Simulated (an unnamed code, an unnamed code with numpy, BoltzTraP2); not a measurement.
**MnI2: deformation potentials from strained cells**

Wanted: volume and shear deformation potentials of MnI2, with elastic constants from the same runs.

Calculated with the unnamed code; DFT PBEsol, scalar-relativistic, plane waves, PAW.

Most raw output is cut from this account.

The database entry behind the starting cell has ideal inner coordinates that were not refined, so it need not match the best structure at ambient conditions.

## Step 1: The starting structure

Symmetry: P-3m1, No. 164, trigonal system. The conventional cell has a = 4.160 Å, b = 4.160 Å, c = 6.820 Å, α = 90.00°, β = 90.00°, γ = 120.00°. Nearest to Mn lie 6 I at 2.95 Å. I has 3 Mn at 2.95 Å nearest. Farther neighbours and most contacts between anions are not listed.

## Step 2: The cell as tabulated

The cell keeps its given size, so that the results do not carry the functional's error in volume. The ions relax in it.

input.yaml reads:

```yaml
crystal:
  lattice:
    - [4.16, 0.0, 0.0]
    - [-2.08, 3.602666, 0.0]
    - [0.0, 0.0, 6.82]
  atoms:
    - { symbol: Mn, position: [0.0, 0.0, 0.0], spin: 4.93 }
    - { symbol: I, position: [0.333333, 0.666667, 0.25] }
    - { symbol: I, position: [0.666667, 0.333333, 0.75] }
kpoints:
  mp_grid: { grid: [9, 9, 4] }
hamiltonian:
  xc: pbesol
scf:
  occupations: { method: gaussian, width: 0.02 }
output:
  forces: true
  stress: true
  eigenvalues: true
  populations: true
  write_density: true
  write_potential: true
  elf: true
  volumetric_format: npy
magnetization:
  spin_polarized: true
relax:
  adjacent_minimum: "off"
  f_tol: 0.001
  max_steps: 60
```

Command:

```sh
> dft run input.yaml --threads 2 --pin off --max-ram 5120MiB --backend cpu --events-out ev --progress --plain --runs-dir out
```

It took 13 s on 2 threads of AMD EPYC 9R45, shared host; peak memory 0.62 GiB.

Relaxation path:

```tsv
step	energy less that of the first step (eV)	largest force component (eV/Å)
1	0.0000	0.5328
2	-0.0313	0.3937
3	-0.0579	0.0534
4	-0.0584	0.0038
5	-0.0585	0.0004
```

The run keeps the 12 symmetry operations that it works with, so distortions that break them were not tested.

The atoms that moved most (Å):

```tsv
atom	dx	dy	dz	length
I2	0.000	0.000	-0.107	0.107
I3	0.000	0.000	0.107	0.107
```

The relaxed structure:

```xyz
3
Lattice="4.1600 0.0000 0.0000 -2.0800 3.6027 0.0000 0.0000 0.0000 6.8200" Properties=species:S:1:pos:R:3 pbc="T T T"
Mn    0.0000    0.0000    0.0000
I     0.0000    2.4018    1.5978
I     2.0800    1.2009    5.2222
```

Numbers from this step:

- free energy: -18734.3347 eV
- magnetization: 5.000 μB
- absolute magnetization: 5.000 μB
- site moments: 4.432, 0.1045, 0.1045 μB
- pressure: -0.8940 GPa
- energy per atom: -6244.7782 eV
- volume per atom: 34.07 Å³
- gap by spin: 2.657, 1.805 eV
- VBM k: 0, 0, -0.5
- CBM k: 0, 0.4444, 0
- gap on the ground-state mesh: 1.046 eV
- direct gap on the ground-state mesh: 1.159 eV

The relaxation ends 19 meV an atom lower, with a largest force component of 3.8e-4 eV/Å.

## Step 3: Curvature at the band edges

The curvature is taken from levels at small steps around each extremum, in 13 directions and at two step lengths.

input.yaml reads:

```yaml
crystal:
  lattice:
    - [4.1600001849, 0.0, 0.0]
    - [-2.0800000925, 3.6026658399, 0.0]
    - [0.0, 0.0, 6.82]
  atoms:
    - { symbol: Mn, position: [0.0, 0.0, 0.0], spin: 4.88 }
    - { symbol: I, position: [0.3333333333, 0.6666666667, 0.2342770338], spin: 0.11 }
    - { symbol: I, position: [0.6666666667, 0.3333333333, 0.7657229662], spin: 0.11 }
kpoints:
  mp_grid: { grid: [9, 9, 4] }
hamiltonian:
  xc: pbesol
scf:
  occupations: { method: gaussian, width: 0.01 }
  n_extra_bands: 9
output:
  eigenvalues: true
  populations: true
  eigenstates:
    kpoints:
      - [0.0, -0.5, 0.0]
      - [0.005296677, -0.502648338, 0.0]
      - [0.0, -0.495412943, 0.0]
      - [0.0, -0.5, 0.008683494]
      - [0.003745316, -0.498629119, 0.0]
      - [0.003745316, -0.505116197, 0.0]
      - [0.003745316, -0.501872658, 0.006140157]
      - [0.003745316, -0.501872658, -0.006140157]
      [... 257 more points cut here ...]
magnetization:
  spin_polarized: true
checkpoint:
  read: start.run
  write: ck
  compress: false
  write_wavefunctions: false
  write_every: 100000
```

Run time: 9.5 s. Hardware: 2 threads; peak memory 1 GiB.

This step gave:

```yaml
gap: 1.036 eV
least_direct_gap_at_the_extrema: 1.149 eV
```

Principal masses from central differences at 0.008 and 0.03 1/Å; none where several bands meet, where no mass tensor could be fitted or where the gap at the point is too small for a parabola. Band extrema:

```tsv
band	point	k1	k2	k3	valleys in the zone	degeneracy	E - E_VBM (eV)	direct gap there (eV)	m1 (m_e)	m2 (m_e)	m3 (m_e)	DOS mass of one valley (m_e)	conductivity mass (m_e)	non-parabolicity (1/eV)
conduction	M	0	-0.5	0	3	1	1.036	1.149	0.457	3.77	21.3	3.32	1.2	-
conduction	L	0	-0.5	-0.5	3	1	1.044	1.374	-	-	-	-	-	-
conduction	A	0	0	-0.5	1	2	1.296	1.296	-	-	-	-	-	-
valence	A	0	0	-0.5	1	2	0	1.296	-	-	-	-	-	-
valence	M	0	-0.5	0	3	1	-0.1124	1.149	-	-	-	-	-	-
```

The refined gap is 1.036 eV, 9 meV under the value on the ground-state mesh, which misses an extremum. Spin–orbit coupling is left out, and with these heavy atoms it can move the edges and change the masses.

## Step 4: Strained cell: uniform, +0.5 %

Uniform scaling of the cell gives the volume potentials and the stiffness against it.

The cell differs from the one that the last finished run ended in (a 4.160 → 4.181 Å, b 4.160 → 4.181 Å, c 6.820 → 6.854 Å).

input.yaml reads:

```yaml
crystal:
  lattice:
    - [4.1808001858, 0.0, 0.0]
    - [-2.0904000929, 3.6206791691, 0.0]
    - [0.0, 0.0, 6.8541]
  atoms:
    - { symbol: Mn, position: [0.0, 0.0, 0.0], spin: 4.88 }
    - { symbol: I, position: [0.3333333333, 0.6666666667, 0.2342770338], spin: 0.11 }
    - { symbol: I, position: [0.6666666667, 0.3333333333, 0.7657229662], spin: 0.11 }
kpoints:
  mp_grid: { grid: [6, 6, 4] }
hamiltonian:
  xc: pbesol
scf:
  occupations: { method: gaussian, width: 0.01 }
  n_extra_bands: 7
output:
  forces: true
  stress: true
  eigenvalues: true
  populations: true
  eigenstates:
    kpoints:
      - [0.5, 0.5, 0.0]
      - [0.0, 0.5, 0.0]
      - [0.5, 0.0, 0.0]
      - [0.5, 0.5, 0.5]
      - [0.0, 0.5, 0.5]
      - [0.5, 0.0, 0.5]
      - [0.0, 0.0, 0.5]
      - [0.0, 0.0, 0.5]
  write_potential: true
  volumetric_format: npy
magnetization:
  spin_polarized: true
relax:
  adjacent_minimum: "off"
  f_tol: 0.002
  max_steps: 30
```

Elapsed: 6.3 s, on 2 threads; peak memory 0.54 GiB.

The steps of the relaxation:

```tsv
step	energy less that of the first step (eV)	largest force component (eV/Å)
1	0.0000	0.0787
2	-0.0004	0.0671
3	-0.0012	0.0015
4	-0.0012	0.0014
```

The run keeps the 12 symmetry operations that it works with, so distortions that break them were not tested.

The atoms that moved most (Å):

```tsv
atom	dx	dy	dz	length
I3	0.000	0.000	0.015	0.015
I2	0.000	0.000	-0.015	0.015
```

The relaxed structure:

```cif
data_structure
_symmetry_space_group_name_H-M 'P 1'
_symmetry_Int_Tables_number 1
_cell_length_a 4.1808
_cell_length_b 4.1808
_cell_length_c 6.8541
_cell_angle_alpha 90.000
_cell_angle_beta 90.000
_cell_angle_gamma 120.000
_cell_volume 103.75
loop_
_atom_site_label
_atom_site_type_symbol
_atom_site_fract_x
_atom_site_fract_y
_atom_site_fract_z
_atom_site_occupancy
Mn1 Mn 0.00000 0.00000 0.00000 1
I2 I 0.33333 0.66667 0.23210 1
I3 I 0.66667 0.33333 0.76790 1
```

From the run's Fermi level; bands 1 to 49 are filled; both spin channels merged, filled and empty levels each in order. Levels at the listed points:

```tsv
k1	k2	k3	band 47 (eV)	band 48 (eV)	band 49 (eV)	band 50 (eV)	band 51 (eV)	band 52 (eV)
0.5	0.5	0	-2.427	-1.045	-0.644	0.5401	1.142	1.154
0	0.5	0	-2.427	-1.045	-0.644	0.5401	1.142	1.154
0.5	0	0	-2.427	-1.045	-0.644	0.5401	1.142	1.154
0.5	0.5	0.5	-2.377	-0.8968	-0.8453	0.5483	1.149	1.155
0	0.5	0.5	-2.377	-0.8968	-0.8453	0.5483	1.149	1.155
0.5	0	0.5	-2.377	-0.8968	-0.8453	0.5483	1.149	1.155
0	0	0.5	-1.547	-0.54	-0.54	0.7853	0.7853	0.9688
0	0	0.5	-1.547	-0.54	-0.54	0.7853	0.7853	0.9688
```

The pressure is -1.08 GPa.

First to last step the energy falls by 0.001 eV; the largest move, 0.015 Å, is that of I3 and 1 other atom alike.

## Step 5: Strained cell: uniform, -0.5 %

The same strain reversed: the difference of the two runs gives the linear term.

The cell differs from the one that the last finished run ended in (a 4.181 → 4.139 Å, b 4.181 → 4.139 Å, c 6.854 → 6.786 Å).

Edit input.yaml of step 4 so:

```diff
@@ -2,5 +2,5 @@
   lattice:
-    - [4.1808001858, 0.0, 0.0]
-    - [-2.0904000929, 3.6206791691, 0.0]
-    - [0.0, 0.0, 6.8541]
+    - [4.139200184, 0.0, 0.0]
+    - [-2.069600092, 3.5846525107, 0.0]
+    - [0.0, 0.0, 6.7859]
   atoms:
```

It took 6 s on 2 threads; peak memory 0.54 GiB; 11 s of CPU time.

The steps of the relaxation:

```tsv
step	energy less that of the first step (eV)	largest force component (eV/Å)
1	0.0000	0.0834
2	-0.0001	0.0783
3	-0.0013	0.0015
4	-0.0013	0.0016
```

Forces are held to the 12 operations that the run works with; a distortion that breaks them can't arise in this run.

The atoms that moved most (Å):

```tsv
atom	dx	dy	dz	length
I3	0.000	0.000	-0.015	0.015
I2	0.000	0.000	0.015	0.015
```

Final coordinates:

```xyz
3
Lattice="4.1392 0.0000 0.0000 -2.0696 3.5847 0.0000 0.0000 0.0000 6.7859" Properties=species:S:1:pos:R:3 pbc="T T T"
Mn    0.0000    0.0000    0.0000
I     0.0000    2.3898    1.6052
I     2.0696    1.1949    5.1807
```

From the run's Fermi level; bands 1 to 49 are filled; both spin channels merged, filled and empty levels each in order. Levels at the listed points:

```tsv
k1	k2	k3	band 47 (eV)	band 48 (eV)	band 49 (eV)	band 50 (eV)	band 51 (eV)	band 52 (eV)
0.5	0.5	0	-2.445	-1.06	-0.6161	0.4951	1.159	1.16
0	0.5	0	-2.445	-1.06	-0.6161	0.4951	1.159	1.16
0.5	0	0	-2.445	-1.06	-0.6161	0.4951	1.159	1.16
0.5	0.5	0.5	-2.413	-0.8773	-0.8527	0.5024	1.153	1.173
0	0.5	0.5	-2.413	-0.8773	-0.8527	0.5024	1.153	1.173
0.5	0	0.5	-2.413	-0.8773	-0.8527	0.5024	1.153	1.173
0	0	0.5	-1.53	-0.4951	-0.4951	0.7699	0.7699	0.9499
0	0	0.5	-1.53	-0.4951	-0.4951	0.7699	0.7699	0.9499
```

The pressure is -0.67 GPa.

## Step 6: Strained cell: along x, +0.5 %

A stretch along x gives the potentials and stresses for that axis.

The cell differs from the one that the last finished run ended in (a 4.139 → 4.181 Å, b 4.139 → 4.165 Å, c 6.786 → 6.820 Å).

Edit input.yaml of step 5 so:

```diff
@@ -2,5 +2,5 @@
   lattice:
-    - [4.139200184, 0.0, 0.0]
-    - [-2.069600092, 3.5846525107, 0.0]
-    - [0.0, 0.0, 6.7859]
+    - [4.1808001858, 0.0, 0.0]
+    - [-2.0904000929, 3.6026658399, 0.0]
+    - [0.0, 0.0, 6.82]
   atoms:
```

Run time: 11 s. Hardware: 2 threads; peak memory 0.59 GiB; 21 s of CPU time.

No atom moved by 0.005 Å in the relaxation.

From the run's Fermi level; bands 1 to 49 are filled; both spin channels merged, filled and empty levels each in order. Levels at the listed points:

```tsv
k1	k2	k3	band 47 (eV)	band 48 (eV)	band 49 (eV)	band 50 (eV)	band 51 (eV)	band 52 (eV)
0.5	0.5	0	-2.428	-1.058	-0.632	0.5239	1.139	1.153
0	0.5	0	-2.448	-1.048	-0.6507	0.5251	1.143	1.152
0.5	0	0	-2.428	-1.058	-0.632	0.5239	1.139	1.153
0.5	0.5	0.5	-2.386	-0.8987	-0.8463	0.5318	1.143	1.156
0	0.5	0.5	-2.38	-0.8892	-0.8665	0.5361	1.146	1.157
0.5	0	0.5	-2.386	-0.8987	-0.8463	0.5318	1.143	1.156
0	0	0.5	-1.54	-0.5395	-0.5238	0.7719	0.7823	0.9602
0	0	0.5	-1.54	-0.5395	-0.5238	0.7719	0.7823	0.9602
```

## Step 7: Strained cell: along x, -0.5 %

The opposite sign, so that central differences cancel the even orders.

The cell differs from the one that the last finished run ended in (a 4.181 → 4.139 Å, b 4.165 → 4.155 Å, γ 120.1 → 119.9°).

Edit input.yaml of step 6 so:

```diff
@@ -2,4 +2,4 @@
   lattice:
-    - [4.1808001858, 0.0, 0.0]
-    - [-2.0904000929, 3.6026658399, 0.0]
+    - [4.139200184, 0.0, 0.0]
+    - [-2.069600092, 3.6026658399, 0.0]
     - [0.0, 0.0, 6.82]
```

Run time: 11 s. Hardware: 2 threads; peak memory 0.61 GiB.

No atom moved by 0.005 Å in the relaxation.

From the run's Fermi level; bands 1 to 49 are filled; both spin channels merged, filled and empty levels each in order. Levels at the listed points:

```tsv
k1	k2	k3	band 47 (eV)	band 48 (eV)	band 49 (eV)	band 50 (eV)	band 51 (eV)	band 52 (eV)
0.5	0.5	0	-2.452	-1.053	-0.6358	0.5044	1.149	1.159
0	0.5	0	-2.432	-1.063	-0.617	0.5032	1.15	1.154
0.5	0	0	-2.452	-1.053	-0.6358	0.5044	1.149	1.159
0.5	0.5	0.5	-2.412	-0.8851	-0.8557	0.512	1.148	1.168
0	0.5	0.5	-2.419	-0.8929	-0.8375	0.5076	1.148	1.163
0.5	0	0.5	-2.412	-0.8851	-0.8557	0.512	1.148	1.168
0	0	0.5	-1.526	-0.5194	-0.5032	0.7652	0.776	0.9514
0	0	0.5	-1.526	-0.5194	-0.5032	0.7652	0.776	0.9514
```

## Step 8: Strained cell: along z, +0.5 %

A stretch along z gives the potentials and stresses for that axis.

The cell differs from the one that the last finished run ended in (a 4.139 → 4.160 Å, c 6.820 → 6.854 Å; other edges change by under 0.2 %).

Edit input.yaml of step 7 so:

```diff
@@ -2,5 +2,5 @@
   lattice:
-    - [4.139200184, 0.0, 0.0]
-    - [-2.069600092, 3.6026658399, 0.0]
-    - [0.0, 0.0, 6.82]
+    - [4.1600001849, 0.0, 0.0]
+    - [-2.0800000925, 3.6026658399, 0.0]
+    - [0.0, 0.0, 6.8541]
   atoms:
```

Elapsed: 6.2 s, on 2 threads; peak memory 0.54 GiB.

From the run's Fermi level; bands 1 to 49 are filled; both spin channels merged, filled and empty levels each in order. Levels at the listed points:

```tsv
k1	k2	k3	band 47 (eV)	band 48 (eV)	band 49 (eV)	band 50 (eV)	band 51 (eV)	band 52 (eV)
0.5	0.5	0	-2.438	-1.045	-0.6355	0.52	1.152	1.157
0	0.5	0	-2.438	-1.045	-0.6355	0.52	1.152	1.157
0.5	0	0	-2.438	-1.045	-0.6355	0.52	1.152	1.157
0.5	0.5	0.5	-2.408	-0.8886	-0.8421	0.5259	1.152	1.165
0	0.5	0.5	-2.408	-0.8886	-0.8421	0.5259	1.152	1.165
0.5	0	0.5	-2.408	-0.8886	-0.8421	0.5259	1.152	1.165
0	0	0.5	-1.533	-0.5199	-0.5199	0.7787	0.7787	0.9602
0	0	0.5	-1.533	-0.5199	-0.5199	0.7787	0.7787	0.9602
```

## Step 9: Strained cell: along z, -0.5 %

The cell differs from the one that the last finished run ended in (c 6.854 → 6.786 Å).

Edit input.yaml of step 8 so:

```diff
@@ -4,3 +4,3 @@
     - [-2.0800000925, 3.6026658399, 0.0]
-    - [0.0, 0.0, 6.8541]
+    - [0.0, 0.0, 6.7859]
   atoms:
```

Elapsed: 6.2 s, on 2 threads; peak memory 0.54 GiB.

From the run's Fermi level; bands 1 to 49 are filled; both spin channels merged, filled and empty levels each in order. Levels at the listed points:

```tsv
k1	k2	k3	band 47 (eV)	band 48 (eV)	band 49 (eV)	band 50 (eV)	band 51 (eV)	band 52 (eV)
0.5	0.5	0	-2.435	-1.058	-0.625	0.5157	1.149	1.156
0	0.5	0	-2.435	-1.058	-0.625	0.5157	1.149	1.156
0.5	0	0	-2.435	-1.058	-0.625	0.5157	1.149	1.156
0.5	0.5	0.5	-2.383	-0.8857	-0.8553	0.5254	1.15	1.163
0	0.5	0.5	-2.383	-0.8857	-0.8553	0.5254	1.15	1.163
0.5	0	0.5	-2.383	-0.8857	-0.8553	0.5254	1.15	1.163
0	0	0.5	-1.544	-0.5157	-0.5157	0.7763	0.7763	0.9589
0	0	0.5	-1.544	-0.5157	-0.5157	0.7763	0.7763	0.9589
```

## Step 10: Deformation potentials

Levels of different cells share no zero. Differences between bands need none; single edges are taken against the potential at the nuclei.

This step: DFT PBEsol, scalar-relativistic, plane waves, PAW (unnamed code with numpy post-processing).

Numbers from this step:

- modulus for uniform scaling (Voigt): 13.7 GPa
- conduction volume potential: 0.681 eV, from the electrostatic potential at the nuclei
- valence volume potential: -2.314 eV, from the electrostatic potential at the nuclei
- longitudinal constants: 40.4, 40.4, 9.2 GPa, along x, y and z of the run's Cartesian frame, ions relaxed
- effective acoustic potentials: 0.68, 2.53 eV, electrons and holes, as the scattering model takes them: the volume part, with a shear part where a uniaxial potential or b and d were obtained; below cubic symmetry the r.m.s. over the strain directions that were run, each counted once
- bulk modulus: 7.8 GPa
- volume deformation potential of the gap: 2.996 eV, dE_gap/dlnV
- pressure coefficient of the gap: -209.9 meV/GPa

Central differences at +-0.005; hydro per unit volume strain; mean over a degenerate set; potential at the nuclei: smooth potential under a Gaussian of 0.2 Å, mean over atoms; neither reference gives absolute potentials. Deformation, by row:

```tsv
strain	band	point	kx (Å⁻¹)	ky (Å⁻¹)	kz (Å⁻¹)	dE/d(strain), from the electrostatic potential at the nuclei (eV)	the same from the deepest semicore band (eV)	lowest branch less the mean (eV)	highest branch less the mean (eV)
hydro	conduction	M	-0.755	0.436	0	0.681	-	-	-
hydro	conduction	L	-0.755	0.436	-0.461	0.715	-	-	-
hydro	conduction	A	0	0	-0.461	-0.301	-	0	0
hydro	valence	A	0	0	-0.461	-2.314	-	0	0
xx	conduction	M	-0.755	0.436	0	0.868	-	-	-
xx	conduction	M	0	-0.872	0	1.104	-	-	-
xx	conduction	L	-0.755	0.436	-0.461	0.9	-	-	-
xx	conduction	L	0	-0.872	-0.461	1.764	-	-	-
xx	conduction	A	0	0	-0.461	-0.437	-	-1.061	1.061
xx	valence	A	0	0	-0.461	-3.121	-	-1.591	1.591
zz	conduction	M	-0.755	0.436	0	0.141	-	-	-
zz	conduction	L	-0.755	0.436	-0.461	-0.241	-	-	-
zz	conduction	A	0	0	-0.461	-0.042	-	0	0
zz	valence	A	0	0	-0.461	-0.707	-	0	0
```

One per cent more volume, by uniform scaling, moves the gap of 1.04 eV by +30 meV.

## Step 11: Outcome

```yaml
modulus_for_uniform_scaling_voigt: 13.7 GPa
conduction_volume_potential: 0.681 eV, from the electrostatic potential at the nuclei
valence_volume_potential: -2.314 eV, from the electrostatic potential at the nuclei
longitudinal_constants: 40.4, 40.4, 9.2 GPa, along x, y and z of the run's Cartesian frame, ions relaxed
effective_acoustic_potentials: 0.68, 2.53 eV, electrons and holes, as the scattering model takes them: the volume part, with a shear part where a uniaxial potential or b and d were obtained; below cubic symmetry the r.m.s. over the strain directions that were run, each counted once
bulk_modulus: 7.8 GPa
volume_deformation_potential_of_the_gap: 2.996 eV, dE_gap/dlnV
pressure_coefficient_of_the_gap: -209.9 meV/GPa
```

The gap changes by 3.00 eV per unit of uniform volume strain, and by -210 meV per GPa of hydrostatic pressure. Uniform shrinking of the cell narrows the gap. Pressure strains the axes unevenly, the soft one most, so the pressure coefficient follows from the strain along each axis and is not the volume potential over the bulk modulus. Differences between bands need no reference. Shifts of a single edge depend on the reference, and the one used here is not absolute. Spin–orbit coupling is left out, which can shift and split bands of the heavier elements. The cell carries a net moment that comes from the starting order; the ground state may order otherwise, with other bands. If the crystal is layered, the relaxed spacing and all that follows from it lack the dispersion forces that bind the layers. Below cubic symmetry pressure strains the axes unequally, so the pressure coefficient is built from the potentials along the axes and differs from −a/B. With a net moment the two band edges can belong to opposite spins, so this gap need not be an optical one.

[Launcher and loader lines and one remark on files are left out of these logs.]

[Logs are printed without paths, hosts, clocks, repeated set-up lines and the standing remarks that a program may print on its own settings, such as how far it seeks lower states.]

[Hosts, paths, dates, database ids (printed as entryN), source tags and the programs' standing remarks are cut or masked in the printed files.]
